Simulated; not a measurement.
# H_i (antibonding, by N) (0) in a 54-atom cell of GaN (F-43m), part 2 of 2

Wanted: the geometry of H_i (antibonding, by N) at charge 0 in GaN (F-43m), and the states that it brings. We take a cell of 54 host atoms with 1 H put in.

Plane-wave PAW DFT, r2SCAN; relaxation and single points of a defect supercell.

So far: The starting structure; Geometry, r2SCAN.

## 3. Levels and charges at this geometry

Level of this step: plane-wave PAW DFT, r2SCAN; single point of a neutral defect supercell on the structure relaxed with r2SCAN; PAW set soft_1.

This run also reports how far each state near the gap is spread, and the spin density at the nuclei.

q0_M1.point/input.yaml reads:

```yaml
crystal:
  checkpoint: "../q0_M1.relax.run"
  host: checkpoint
basis:
  ecutwfc: 500
  xc_grid: 2
hamiltonian:
  xc: r2scan
  pseudopotentials: { kind: paw, paw: { folder: soft_1 } }
kpoints:
  mp_grid: { grid: [2, 2, 2], shift: [0.5, 0.5, 0.5] }
magnetization:
  spin_polarized: true
  initial_magnetization: 1
  spin_locking: { lock_magnetization: hard }
scf:
  occupations: { method: fixed }
  max_iter: 100
output:
  forces: true
  eigenvalues: true
  charged_corrections:
    epsilon: 6.0
    static_epsilon: 10.56
    defect_position: [0.460716, 0.460716, 0.284518]
  eigenstates: { localisation: true }
  populations: true
  efg: {}
  band_densities: [{ bands: [v1, v1] }, { bands: [c1, c1] }]
  write_density: true
  write_potential: true
  volumetric_format: npy
  elf: true
checkpoint:
  read: "../q0_M1.relax.run"
  write: "../q0_M1.point.run"
  compress: false
  write_wavefunctions: false
  write_every: 100000
```

Launch:

```bash
> dft run input.yaml --threads 4 --pin off --max-ram 7536MiB --backend cpu --events-out ev --progress --plain --runs-dir out
```

Numbers of over 12 decimals in the logs are rounded to 6 here.

Output:

```text
[...]
crystal.checkpoint: the structure is that of <dir>, a `relax` run, at its step 12: its result, under r2scan at a charge of 0 e; 55 atoms read, 0 with a starting moment; crystal.structure_sha256 for this input is
[...]
Crystal: 55 atoms, lattice volume = 587.120 Å³
Basis set: ecut = 500 eV, 15009 PW (Γ), exchange–correlation on 144×144×144 points (8 copies of the dense FFT grid, shifted against one another)
Bands: 299, of which v1, the nominal top of the filled ones, is band 244 counted from 1 (243 counted from 0)
Symmetry: 1 space group operations
[...]
k-points: 4 of 8 (time reversal used)
[...]
Stability of the state it starts from, as read at its close in the collinear treatment: not read, because the mixer in use, unlike msr1, does not test its closes by its own steps (another_mixer); its run was given moments
Starting moments: Σ|m| = 1 μB on 55 of 55 sites; this step starts from the density that it was given
[...]
SCF iter   1: F=—  HF=-112773.574407 eV  |F-HF|=—  |Δ(HF+E_count)|=         —  Δρ=5.40e-7 (↑5.36e-7 ↓5.40e-7)  dr2=3.80e-9  dr2_τ=2.94e-11  dr2_m=2.83e-12  M=1.000 μB ∫|m|=1.127 μB  β_m=1.20  ethr=3.75e-12  ⟨swp⟩=3.0  Hψ=5880  notcnv=0
[...]
SCF iter   2: F=-112773.574407 eV  HF=-112773.574407 eV  |F-HF|=5.30e-9  |Δ(HF+E_count)|=   5.21e-9  Δρ=4.31e-7 (↑4.31e-7 ↓4.30e-7)  dr2=2.43e-9  dr2_τ=1.72e-11  dr2_m=5.19e-13  M=1.000 μB ∫|m|=1.127 μB  ethr=1.00e-12  ⟨swp⟩=6.0  Hψ=10528  notcnv=0
SCF 1 converged in 2 iterations: F = -112773.574407 eV  dr2 = 2.43e-9
[...]
this state was not tested for a lower state beside it, because the mixer in use, unlike msr1, does not test its closes by its own steps (another_mixer; see scf.mixing.algorithm and scf.lower_state_search)
SCF converged after 2 iterations
Magnetization: 1.0000 μB (244.0000 up, 243.0000 down)
Absolute magnetization: 1.1082 μB (∫|ρ↑−ρ↓|, with the PAW one-centre terms)
[...]
Per-site moments (μB) at R_I (Å): [(4.2378208828230634e-5, 0.790845), (0.00320216, 0.789551), (0.000574465, 0.789551), [... 52 left out ...]
Free energy (F): -112773.574407 eV
[...]
Internal energy: -112773.574407 eV  (E = F + TS)
E sigma→0 (E₀):  -112773.574407 eV
Fermi energy:    13.108778 (↑ 13.108778, ↓ 10.095524) eV
[...]
--- Forces (eV/Å), atoms counted from 1 ---
  atom   1  Ga    -0.00012157    -0.00039934     0.00109650
  atom   2  N     -0.00030651    -0.00131579     0.00030311
  [... 23 atoms left out ...]
  atom  26  N      0.00270713     0.00160543     0.00560934
  atom  27  Ga    -0.00077008    -0.00183309     0.00065568
  atom  28  N      0.00031962    -0.00398540     0.00565934
  [... 3 atoms left out ...]
  atom  32  N     -0.00559735    -0.00060812     0.00094859
  atom  33  Ga     0.00432829    -0.00214541     0.00178621
  [... 9 atoms left out ...]
  atom  43  Ga     0.00073056    -0.00126786    -0.00087785
  atom  44  N      0.00105963    -0.00315532     0.00038458
  atom  45  Ga     0.00326674     0.00210888    -0.00217128
  [... 3 atoms left out ...]
  atom  49  Ga     0.00003192    -0.00034187     0.00054436
  [... 5 atoms left out ...]
  atom  55  H      0.00027534     0.00033835    -0.00300647
  max |Σ_I F_I| component: 2.24e-3 eV/Å
--- PAW observables at the nuclei: V_zz in 10²¹ V/m², potentials from the cell's mean, atoms counted from 1 ---
  [... 50 lines on atoms farther from the defect left out ...]
  atom  26  N  V_zz =    -1.509623   η = 0.4188   by run symmetry: allowed
            electrostatic potential = -518.955585 V   contact ρ = 1412.216690 e/Å³   contact ρ_s (e/Å³): all electrons +0.204092, valence +0.212804
  atom  27  Ga V_zz =    +5.448549   η = 0.0030   by run symmetry: allowed
[...]
atom  28  N  V_zz =    +1.964406   η = 0.0098   by run symmetry: allowed
[...]
atom  32  N  V_zz =    -1.511078   η = 0.3796   by run symmetry: allowed
[...]
atom  33  Ga V_zz =    +5.405828   η = 0.0083   by run symmetry: allowed
[...]
atom  43  Ga V_zz =    -1.068345   η = 0.2765   by run symmetry: allowed
[...]
atom  44  N  V_zz =    -1.514671   η = 0.3820   by run symmetry: allowed
[...]
atom  45  Ga V_zz =    +5.406170   η = 0.0068   by run symmetry: allowed
[...]
atom  49  Ga V_zz =    -1.041070   η = 0.3142   by run symmetry: allowed
[...]
atom  55  H  V_zz =    +3.232538   η = 0.0001   by run symmetry: allowed
[...]
--- Band table (eV; the first three rows and the last of 8) ---
[...]
[... further k-points left out ...]
--- Löwdin populations: 55 sites ---
  site symbol       q [e]    m [muB]
     0     Ga     12.1505     0.0009
     1      N      5.8203     0.0033
  [... 23 atoms left out ...]
    25      N      5.8287     0.0136
    26     Ga     12.1477     0.0105
    27      N      5.7887     0.0770
  [... 3 atoms left out ...]
    31      N      5.8285     0.0134
    32     Ga     12.1487     0.0112
  [... 9 atoms left out ...]
    42     Ga     12.1648     0.0005
    43      N      5.8286     0.0134
    44     Ga     12.1486     0.0111
  [... 3 atoms left out ...]
    48     Ga     12.1649     0.0006
  [... 5 atoms left out ...]
    54      H      0.7192     0.0453
  spilling = 0.001686 (of n_electrons = 487.000000)
--- Band densities, each state counted as filled ---
  window                                       electrons  max residual (eV)  cut levels
  bands: [v1, v1]                    1.000000 + 1.000000             2.0e-5           0
  bands: [c1, c1]                    1.000000 + 1.000000             2.4e-5           0
```

Run time: 2.1 min. Hardware: 4 threads of Arm Neoverse V1, shared host; peak memory 4.6 GiB; 8 min of CPU time.

States next to the filling edge at the first k-point, on the run's own zero (eigenstates.tsv). The participation number counts the atoms that a state is spread over, of 55; bands count from 0.

```csv
spin,band,energy (eV),occupation,participation,largest share on,share
down,237,9.386,1.00,35.8,N26,0.04
down,238,9.398,1.00,29.8,N32,0.07
down,239,9.608,1.00,33.5,N26,0.07
down,240,9.613,1.00,36.4,N24,0.04
down,241,10.043,1.00,34.6,N52,0.04
down,242,10.095,1.00,35.4,N30,0.04
down,243,13.216,0.00,49.5,Ga29,0.05
down,244,14.306,0.00,10.9,Ga29,0.27
down,245,14.797,0.00,49.4,Ga29,0.04
down,246,14.895,0.00,49.8,Ga33,0.03
down,247,14.936,0.00,51.5,Ga5,0.03
up,238,9.373,1.00,29.3,N32,0.07
up,239,9.580,1.00,34.0,N26,0.06
up,240,9.587,1.00,36.6,N2,0.04
up,241,10.022,1.00,33.9,N52,0.04
up,242,10.071,1.00,35.4,N8,0.04
up,243,12.716,1.00,10.6,Ga29,0.26
up,244,13.624,0.00,33.4,Ga29,0.12
up,245,14.695,0.00,46.5,Ga29,0.05
up,246,14.816,0.00,47.3,Ga29,0.05
up,247,14.913,0.00,51.3,Ga5,0.03
up,248,15.151,0.00,50.6,N4,0.03
```

Under r2SCAN at the first k-point of a 2×2×2 shifted mesh, the highest filled state is spin up, spread over 11 of 55 atoms, and the lowest empty one, 0.50 eV above it, is spin down, spread over 49 of 55 atoms.

Valence electrons by atom (Löwdin), nearest atoms first, with the excess over far atoms of the same element, which can also hold differences between inequivalent host sites (the log counts sites from 0):

```csv
atom,distance from the centre (Å),electrons,excess
N28,0.45,5.789,-0.031
H55,0.57,0.719,-
Ga45,1.94,12.149,-0.004
Ga27,1.95,12.148,-0.004
Ga33,1.95,12.149,-0.003
N44,2.40,5.829,0.009
N26,2.41,5.829,0.009
N32,2.41,5.829,0.009
```

The largest moments in the atoms' spheres: Ga29 0.09, N30 0.06, N12 0.06, N24 0.06, N28 0.03, H55 0.02 μB.

Isotropic hyperfine couplings from the contact spin densities (Fermi contact term with core polarisation, no dipolar part), the largest:

```csv
atom,isotope,distance from the centre (Å),contact spin density (e/Å³),A (MHz)
Ga29,69Ga,2.96,18.3,2915.4
H55,1H,0.57,0.207,137.0
N28,14N,0.45,2.45,117.4
Ga25,69Ga,4.23,0.713,113.7
Ga7,69Ga,4.22,0.674,107.5
Ga19,69Ga,4.23,0.674,107.5
N30,14N,4.05,1.02,48.9
N12,14N,4.05,1.01,48.2
N24,14N,4.04,1.01,48.2
Ga21,69Ga,4.80,0.142,22.6
```

Spin density in the ac plane at fractional y = 0.461, through the centre, with atoms of N and H within 0.45 Å of it.

Ten even steps from '_' (-0.01 e/Å³) to '@' (0.10 e/Å³), each cell a mean:
```
..__________......______..______________..____......
....________..........________________________......
....__________............__________________........
....____________....::......________________........
::......________....::......__________________......
....::::..______..::::......________......______....
__::**++..__..__..--##==..__________......__________
__..==--..__::::....--==::..________________________
__......__..==**++::........________________________
__________::++%%@@##--..____________________________
________..::==##@@%%++--....________________________
________....::--++++==--::....______________________
__..______....................______..______________
........__________..::..____________......__________
........________..--@@@@==..________........________
....____________..::##%%++::..____________..________
__________________....____..________________________
______________________..--::..______________________
____________________..::****::..____________________
__________________......--==--......________________
__..______________........::::........______________
......__________................__..........________
__......________....::....__________........________
____....____....__........__________........____..__
```
Columns run along a (9.4 Å), rows up along c (9.4 Å). Atoms in or near the plane, at fractional coordinates: N at (0.08, 0.09), N at (0.08, 0.42), N at (0.08, 0.76), N at (0.41, 0.08), N at (0.44, 0.34), N at (0.41, 0.76), N at (0.75, 0.08), N at (0.75, 0.42), N at (0.75, 0.75), H at (0.48, 0.21).

Electrostatic potential energy in the ac plane at fractional y = 0.461, through the centre, with atoms of N and H within 0.45 Å of it. With pseudopotentials it is smooth inside the atoms' cores, unlike the true potential.

Ten even steps from '_' (-28 eV) to '@' (14 eV), each cell a mean:
```
%%@@@@@@@@@@######%%@@@@@@@@%%######%%@@@@@@@@%%####
%%%%@@@@@@@@%%####%%@@@@@@@@@@%%####%%@@@@@@@@@@%%##
%%@@@@@@@@@@@@@@%%%%@@@@@@@@@@@@%%%%%%@@@@@@@@@@@@%%
%%@@@@@@@@@@@@@@@@%%@@@@@@@@@@@@@@@@%%@@@@@@@@@@@@@@
++==##@@@@@@@@@@%%==++%%@@@@@@@@@@##==**@@@@@@@@@@@@
--__..**@@@@@@@@%%::__--%%@@@@@@@@**..__++@@@@@@@@@@
**..__==%%@@%%@@%%++__..**@@@@%%@@%%--__..##@@@@%%@@
%%##++**%%%%%%%%%%%%**++##@@%%##%%%%%%++==%%@@%%##%%
%%@@@@@@@@@@%%####%%@@@@@@@@%%######%%@@@@@@@@%%####
%%%%@@@@@@@@%%%%##%%@@@@@@@@@@%%####%%@@@@@@@@@@%%##
%%@@@@@@@@@@@@@@%%%%@@@@@@@@@@@@%%%%%%@@@@@@@@@@@@%%
%%%%@@@@@@@@@@@@@@@@@@@@@@@@@@@@@@%%%%@@@@@@@@@@@@@@
++==##@@@@@@@@@@@@@@@@@@@@@@@@@@@@##==**%%@@@@@@@@@@
--__::**@@@@@@@@@@%%##%%@@@@@@@@@@**..__==@@@@@@@@@@
**..__==%%@@@@@@@@**..::**@@@@@@@@%%--__::##@@@@%%@@
%%##++**%%%%%%%%%%**____..**%%%%%%%%%%++++%%@@%%##%%
%%@@@@@@@@@@%%##%%%%==____==%%%%##%%%%@@@@@@@@%%####
%%%%@@@@@@@@%%####%%%%++::++%%%%####%%@@@@@@@@@@%%##
%%@@@@@@@@@@@@%%%%%%@@%%----##@@%%%%%%@@@@@@@@@@@@%%
%%@@@@@@@@@@@@@@@@@@@@@@##**##@@@@@@@@@@@@@@@@@@@@@@
++==##@@@@@@@@@@%%++**%%@@@@@@@@@@##++**@@@@@@@@@@@@
--__..**@@@@@@@@##::__==%%@@@@@@@@**..__==@@@@@@@@@@
##..__==%%@@@@@@%%==____**@@@@%%@@%%--__..##@@@@@@@@
%%##++**%%%%%%%%%%%%++==**%%%%##%%%%%%++==##@@%%##%%
```
Columns run along a (9.4 Å; values clipped at the 3rd and 97th percentile), rows up along c (9.4 Å). Atoms in or near the plane, at fractional coordinates: N at (0.08, 0.09), N at (0.08, 0.42), N at (0.08, 0.76), N at (0.41, 0.08), N at (0.44, 0.34), N at (0.41, 0.76), N at (0.75, 0.08), N at (0.75, 0.42), N at (0.75, 0.75), H at (0.48, 0.21).

ELF of down spins in the ac plane at fractional y = 0.461, through the centre, with atoms of N and H within 0.45 Å of it. It is the smooth field of the valence electrons, not physical close to the nuclei.

Ten even steps from '0' (0.02) to '9' (0.91), each cell a mean:
```
24666311136775211236775211
11122111111232111111232111
32100012321000012321000012
76410014676300025775200036
88751015888741026888620037
86775114786773116876762037
87787312687786214786784125
68887411378887312478885212
24666421136665211246664211
11223211112332111111222111
32100000000000012321000013
76410000111000025775200036
88752002455310026888620037
86775103688862026876862037
87787312787786214786784125
68887411586268412478885212
24666311257567521235664211
11222111124898511111221111
32100012221499611221000013
76410014664137403665200036
88751015788521014888620037
86775114786763015876762037
87787313686786214786785115
68887411378887312478886212
```
Columns run along a (9.4 Å), rows up along c (9.4 Å). Atoms in or near the plane, at fractional coordinates: N at (0.08, 0.09), N at (0.08, 0.42), N at (0.08, 0.76), N at (0.41, 0.08), N at (0.44, 0.34), N at (0.41, 0.76), N at (0.75, 0.08), N at (0.75, 0.42), N at (0.75, 0.75), H at (0.48, 0.21).

From the caveats of place-levels on the r2SCAN run of this state at a 2×2×2 shifted mesh, each cut to its opening words:

- charge 0 (1 μB): a band-filling correction moves a carrier to the host's band edge, which changes its energy by -0.073 eV
- charge 0 (1 μB): flagged: stability check not made

## 4. Outcome

```
charge                                                                 : 0
total moment                                                           : 1.00 μB, locked in the input
energy gained in the first finished relaxation of this state as set up : 2.36 eV, from the start as set up
largest displacement from the places given at the start                : 0.57 Å
neighbours of H55                                                      : N 1.02, N 2.08, N 2.09, N 2.09, Ga 2.13, Ga 2.13, Ga 2.13 Å
highest filled state at the first k-point                              : spin up, spread over 11 of 55 atoms
lowest empty state at the first k-point                                : 0.50 eV above it, spin down, spread over 49 of 55 atoms
```

**Reading.** At charge 0 the cell relaxes by 2.36 eV from its start (a figure that depends in part on that start) in its first finished relaxation; after the last one (r2SCAN) atoms stand up to 0.57 Å from the places given at the start; at the first k-point the highest filled state is spread over 11 of 55 atoms and the lowest empty one lies 0.50 eV above it. place-levels (r2SCAN) holds charge 0 at 1 μB, and puts (+1/0) at 3.31 eV (with band filling) (no change of the lowest state) and (0/−1) at 3.12 eV (with band filling) (no change of the lowest state) above the valence top, with a gap of 2.47 eV. The energy fell by 2.359 eV from the randomly displaced start; against the sites as typed, H55 ends farthest off, by 0.57 Å, once the mean shift is taken out. Under r2SCAN at a 2×2×2 shifted mesh, the place-levels run that reads this state adds a band-filling term of -0.07 eV, which it does where it finds carriers beyond a band edge of the host. Limits: r2SCAN makes the gap too small and tends to spread out bound carriers.

[Logs are printed without paths, hosts, clocks, repeated set-up lines and the standing remarks that a program may print on its own settings, such as how far it seeks lower states.]

[Hosts, paths, dates, database ids (printed as entryN), source tags and the programs' standing remarks are cut or masked in the printed files.]

[A defect's name tells the site on which it was built; relaxed atoms can leave that site.]

[For some hosts the program warned that the k-mesh of the response run may be too coarse for force constants and the static dielectric constant; such warnings are not shown here.]
